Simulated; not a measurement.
# GaP with random displacements of 0.04 Å: spectral function in the small cell's zone, part 3 of 3

How much of the parent's band structure survives atomic motion in GaP with random displacements of 0.04 Å?

DFT, PBE, plane-wave PAW, default files, scalar-relativistic.

So far, gap on the k-mesh (eV): step 2 (effective bands) 1.50.

### 4. Other settings

This step: DFT, PBE, plane-wave PAW, default files, scalar-relativistic; changed: scf.occupations.method = "tetrahedron_uncorrected", scf.convergence.dr2_threshold = 1e-08.

System of this step: GaP. The cell holds 16 atoms: 8 Ga and 8 P. Cell: a = 7.708 Å, b = 7.708 Å, c = 7.708 Å, α = 60.0°, β = 120.0°, γ = 120.0°. It derives from GaP. How the cell was made: thermal; rms displacement (Å): 0.04.

Some settings are changed to see whether the read-outs move.

File input.yaml:

```yaml
crystal:
  lattice:
    - [0.0, -5.4505, -5.4505]
    - [5.4505, 5.4505, 0.0]
    - [5.4505, 0.0, 5.4505]
  atoms:
    - { symbol: Ga, position: [0.501632934, 0.9960215661, 0.0005806148] }
    - { symbol: Ga, position: [0.4982515673, 0.503065047, 0.9987163982] }
    - { symbol: Ga, position: [0.4989055444, 0.9955803952, 0.5020780135] }
    - { symbol: Ga, position: [0.5054982917, 0.5066540251, 0.5002726233] }
    - { symbol: Ga, position: [0.9941504069, 0.0009297589, 0.9950100288] }
    - { symbol: Ga, position: [0.9989720662, 0.4986174417, 0.994043426] }
    - { symbol: Ga, position: [0.0012118606, 0.9991441582, 0.4981895201] }
    - { symbol: Ga, position: [0.0025547168, 0.5022874188, 0.5000572704] }
    - { symbol: P, position: [0.1275905415, 0.3811066753, 0.3706289784] }
    - { symbol: P, position: [0.1269006798, 0.8727452096, 0.3761670134] }
    - { symbol: P, position: [0.1223047665, 0.3723924326, 0.8721442429] }
    - { symbol: P, position: [0.1274146473, 0.8729745361, 0.8757359713] }
    - { symbol: P, position: [0.6250828217, 0.3693407421, 0.3760352489] }
    - { symbol: P, position: [0.6186524123, 0.8736110089, 0.3716886261] }
    - { symbol: P, position: [0.622525081, 0.3736781032, 0.8678570587] }
    - { symbol: P, position: [0.6291901298, 0.8793750005, 0.8707650644] }
kpoints:
  mp_grid: { grid: [4, 4, 4] }
scf:
  occupations: { method: tetrahedron_uncorrected }
  n_extra_bands: 17
  convergence: { dr2_threshold: 1.0e-08 }
hamiltonian:
  xc: pbe
  pseudopotentials: { kind: paw }
output:
  forces: true
  stress: true
  eigenstates:
    kpoints:
      - [0.0, 0.0, 0.0]
      - [0.25, 0.0, -0.25]
      - [0.5, 0.0, -0.5]
      - [-0.25, 0.0, 0.25]
      - [-0.125, 0.25, 0.125]
      - [-0.25, 0.5, 0.25]
      # [... 10 more points ...]
      - [0.0, 0.5, -0.5]
      - [0.0, 0.25, 0.25]
    e_range: [-12.0, 8.0]
    unfold: { supercell_matrix: [[-2, 0, 0], [0, 0, 2], [0, 2, 0]] }
```

On the command line:

```sh
dft run input.yaml --threads 4 --pin off --max-ram 12288MiB --backend cpu --events-out ev --progress --plain --runs-dir out
```

Numbers of over 12 decimals in the logs are rounded to 6 here.

The program printed:

```text
Warning: output.stress: scf.convergence.dr2_threshold = 1e-8 eV is looser than the 1.6e-9 eV advised for a printed stress (1e-10 eV for each atom of the cell: 16). What an SCF threshold leaves in a stress goes as its square root, and in the free energy as the threshold itself, and one threshold admits the most on a small cell: [figures from the program's tests cut] Set scf.convergence.dr2_threshold to 1.6e-9 eV or tighter. The threshold is an SCF's pass mark: one that does not reach it within its budget of iterations ends unconverged, or closes short of it on a stop that the run arms, and scf.convergence.dr2_threshold's page says what that costs each kind of run
[...]
Crystal: 16 atoms, lattice volume = 323.846 Å³
Basis set: ecut = 420 eV, 6303 PW (Γ), exchange–correlation on 108×108×108 points (8 copies of the dense FFT grid, shifted against one another)
Bands: 89, of which v1, the nominal top of the filled ones, is band 72 counted from 1 (71 counted from 0)
Symmetry: 1 space group operations
[...]
k-points: 36 of 64 (time reversal used)
[...]
SCF iter   1: F=—  HF=-36316.267146 eV  |F-HF|=—  |Δ(HF+E_count)|=         —  Δρ=1.39e-3  dr2=9.94e-3  ethr=1.77e-3  ⟨swp⟩=7.4  Hψ=13182  notcnv=0  defer=105
[...]
SCF iter   8: F=-36316.249201 eV  HF=-36316.249201 eV  |F-HF|=7.69e-9  |Δ(HF+E_count)|=   2.17e-9  Δρ=1.30e-6  dr2=3.60e-9  ethr=6.94e-12  ⟨swp⟩=9.4  Hψ=14860  notcnv=0
SCF 1 converged in 8 iterations: F = -36316.249201 eV  dr2 = 3.60e-9
[...]
SCF converged after 8 iterations
Free energy (F): -36316.249201 eV
[...]
Internal energy: -36316.249201 eV  (E = F + TS)
E sigma→0 (E₀):  -36316.249201 eV
Fermi energy:    7.130690 eV
[...]
--- Forces (eV/Å), atoms counted from 1 ---
  atom   1  Ga     0.01489680     0.35522286    -0.12725949
  atom   2  Ga    -0.20256399    -0.40926425    -0.12854652
  atom   3  Ga    -0.04888924     0.26117859    -0.23256939
  atom   4  Ga    -0.74161134    -0.12838135     0.05127153
  atom   5  Ga     0.20326869    -0.77626790    -0.27598744
  atom   6  Ga     0.18034656     0.11880984     0.25130286
  atom   7  Ga     0.21618777     0.26104101     0.05896638
  atom   8  Ga    -0.41908274    -0.01161212     0.04885351
  atom   9  P     -0.22625594    -0.24657671     0.16261088
  atom  10  P     -0.10444728     0.43185614    -0.09174665
  atom  11  P      0.20078969    -0.08445460    -0.17545753
  atom  12  P     -0.06325308     0.30854690     0.02341534
  atom  13  P      0.25275493     0.33996514    -0.13387858
  atom  14  P      0.43704529    -0.30668948    -0.49232454
  atom  15  P      0.50874005    -0.09123729     0.42802966
  atom  16  P     -0.20792407    -0.02213614     0.63332006
  max |Σ_I F_I| component: 2.11e-6 eV/Å
--- Stress (GPa, compression-positive) ---
        2.610239      -0.144844      -0.119478
       -0.144844       2.606227      -0.307992
       -0.119478      -0.307992       2.625178
  P = ⅓ Tr σ = 2.6139 GPa (26.139 kbar)
--- Band table (eV; the first three rows and the last of 36) ---
  k-point 0: bands = [... 68 lower, 6.0916, 7.0642, 7.0920, 7.1307, 8.6298, 8.6918, 8.7185, 8.7240, ... 13 higher]
  k-point 1: bands = [... 68 lower, 6.0763, 6.1224, 6.8540, 6.8979, 8.8690, 8.8954, 9.0216, 9.0626, ... 13 higher]
  k-point 2: bands = [... 68 lower, 6.3673, 6.4108, 6.4605, 6.5101, 9.2080, 9.2635, 9.4411, 9.4609, ... 13 higher]
  k-point 35: bands = [... 68 lower, 6.3333, 6.3752, 6.4512, 6.5294, 9.1350, 9.2788, 9.3843, 9.4644, ... 13 higher]
```

Wall time 20 s (4 threads of Intel Xeon Gold 6455B (Sapphire Rapids), shared host); peak memory 1.4 GiB; 79 s of CPU time.

This step gave:

- free energy: -36316.2492 eV
- Fermi energy: 7.131 eV
- symmetry operations: 1
- pressure: 2.614 GPa
- gap on the k-mesh: 1.499 eV

A(k,E), total over k along the path and E. Zero: valence-band maximum.

Ten even steps from '_' (0.0 eV⁻¹) to '@' (3.6 eV⁻¹), each cell a mean:
```
__--__..__++____++__--__..______..______##__
::__--::::..::--______::::==..__::________::
::____::++..__________::____..--__________++
____________________________________________
%%__________________--%%::__________________
__@@______________====__==**________________
__--..__________::__..______%%##::__________
__..++______......__::__::______::::________
______##**++..::__--________________==____**
____..____--______________________::__++##__
____..______::----..______--________::::____
__________________..________________________
______::____________________________________
______..________::__________++______________
________==::::::______________--::::------==
____________________________________________
____________________________________________
____________________________________________
________--==--==____________________::------
______..________==____________..::--..______
______..____________________==..____________
____--____________==______::________________
```
Columns: k along the path (Å⁻¹) from 0 to 5.17 (not evenly spaced); rows upwards: E (eV) from -11.7 to 3.07.

Peaks of A(k,E) at the labelled points: for each region the eleven nearest the zero at most, each over 6 % of that point's highest, and the highest may be left out; weight and spread sum the levels within three half widths or 0.3 eV, so near peaks share levels. Peaks of the spectral function:

| point | weight on | E (eV) | A (1/eV) | weight near the peak | rms spread of levels (eV) |
| --- | --- | --- | --- | --- | --- |
| Γ | total | -0.04 | 14.96 | 2.947 | 0.027 |
| Γ | total | 1.82 | 5.152 | 1.008 | 0.081 |
| X | total | -9.62 | 3.598 | 0.987 | 0.051 |
| X | total | -9.52 | 3.915 | 0.987 | 0.051 |
| X | total | -6.88 | 4.399 | 0.949 | 0.112 |
| X | total | -6.62 | 1.908 | 1 | 0.12 |
| X | total | -2.72 | 9.347 | 1.988 | 0.034 |
| X | total | 1.5 | 3.249 | 1.326 | 0.085 |
| X | total | 1.6 | 3.43 | 1.994 | 0.13 |
| X | total | 1.7 | 4.598 | 1.994 | 0.13 |
| X | total | 1.84 | 4.694 | 1.622 | 0.102 |
| U | total | -9.6 | 6.204 | 0.974 | 0 |
| U | total | -6.62 | 5.465 | 0.99 | 0.055 |
| U | total | -3.98 | 6.197 | 0.987 | 0 |
| U | total | -2.32 | 6.107 | 0.978 | 0.032 |
| U | total | 2.12 | 5.985 | 0.972 | 0 |
| K | total | -9.58 | 5.917 | 0.966 | 0 |
| K | total | -6.62 | 5.749 | 0.99 | 0.041 |
| K | total | -4 | 6.183 | 0.976 | 0 |
| K | total | -2.3 | 6.019 | 0.979 | 0.042 |
| K | total | 2.14 | 6.016 | 0.972 | 0 |
| L | total | -10.52 | 3.286 | 0.99 | 0.074 |
| L | total | -10.38 | 3.017 | 0.99 | 0.074 |
| L | total | -6.74 | 3.443 | 0.998 | 0.072 |
| L | total | -6.64 | 3.061 | 0.998 | 0.072 |
| L | total | -1.24 | 5.589 | 1.984 | 0.086 |
| L | total | -1.12 | 5.264 | 1.984 | 0.086 |
| L | total | 1.6 | 4.034 | 1.001 | 0.074 |
| W | total | -9.5 | 4.324 | 0.987 | 0.035 |
| W | total | -9.46 | 4.286 | 0.987 | 0.035 |
| W | total | -6.64 | 3.998 | 0.989 | 0.043 |
| W | total | -6.56 | 3.972 | 0.989 | 0.043 |
| W | total | -3.62 | 5.869 | 1.991 | 0.115 |
| W | total | -3.48 | 5.005 | 1.991 | 0.115 |

Edge weights, by row:

| state (among the solved points) | E (eV) | k1 | k2 | k3 | weight |
| --- | --- | --- | --- | --- | --- |
| valence top | 0 | 0 | 0 | 0 | 0.981 |
| conduction bottom | 1.499 | 0.5 | 0.5 | 0 | 0.372 |
| conduction bottom | 1.499 | 0 | 0.5 | 0.5 | 0.309 |
| conduction bottom | 1.499 | 0.5 | 0 | 0.5 | 0.101 |
| conduction bottom | 1.499 | 0.5 | 0.5 | 0.5 | 0.096 |

Levels are drawn here with a half width of 0.05 eV, so heights of A(k,E) don't compare between steps with other widths.

The two runs compared:

| quantity | this run | base run | difference |
| --- | --- | --- | --- |
| gap on the k-mesh (eV) | 1.4992 | 1.4992 | -5.3e-6 |

The gap on the k-mesh moves by 0.00 eV at most against the base run, and the converged energy is the same to the last digits.

### 5. Outcome

- least gap of the main run, on its meshes and path: 1.50 eV
- valence top among the solved points: 0.00 eV, weight 0.98 at (0.00, 0.00, 0.00) of the small cell's zone
- conduction bottom among the solved points: 1.50 eV, weight 0.37 at (0.50, 0.50, 0.00) of the small cell's zone
- weight of the stored levels near the edges (6 eV each way at most) held by levels of under half a state: 28 %, in 7.1 levels a point
- strongest listed peak within 13 eV of the zero, at 1486.7 eV: 10.3 eV binding, mostly P 3s
- strongest listed peak within 13 eV of the zero, at 21.2 eV: 2.4 eV binding, mostly P 3p

What this shows: In GaP with random displacements of 0.04 Å, 56 % of the unfolded weight of the stored levels near the edges (6 eV each way at most) lies in levels of weight 0.8 or more, which follow one band of the small cell, and 28 % in levels under 0.5; close or degenerate levels can share a band's weight without a visible splitting, and the cell has a gap of 1.50 eV. At 21.2 eV the valence spectrum has its highest listed peaks within 10.8 eV at 1.3 eV (P 3p), 2.4 eV (P 3p), 3.2 eV (P 3p) and 6.4 eV (P 3p). At 1486.7 eV the valence spectrum has its highest listed peaks within 13 eV at 2.3 eV (mixed, P 3p leading), 3.2 eV (mixed, P 3p leading), 6.4 eV (Ga 4s) and 10.3 eV (P 3s), and the deeper Ga 3d line at 14.6 eV is higher still (without the spin–orbit splitting that a measurement shows). The shell named is the one with most of the intensity, cross sections included, not always the one with most states there. In the main run, from 1486.7 eV towards hard X-rays the Ga 4s share grows by 38 points, as its cross section falls more slowly with photon energy than those of the shells it gains on. Semilocal functionals put filled localised shells such as Ga 3d too near the top of the filled states. The spectra rest on a 4×4×4 mesh, so closely spaced maxima can be ripples of the mesh. Semilocal Kohn–Sham gaps are too small. Point labels of the unfolded spectra are those of the small cell's ideal zone; band tables of other cells use their own zones, and a strained cell shifts the points a little. One cell of 16 atoms and one direction of each star were sampled; over many such cells the split levels would merge into broadened bands.

[Logs are printed without paths, hosts, clocks, repeated set-up lines and the standing remarks that a program may print on its own settings, such as how far it seeks lower states.]

[Hosts, paths, dates, database ids (printed as entryN), source tags and the programs' standing remarks are cut or masked in the printed files.]

[Maps of the electrostatic potential energy from the program leave out the sawtooth potential of an applied field or a dipole correction, so their vacuum need not be flat; work functions include it.]
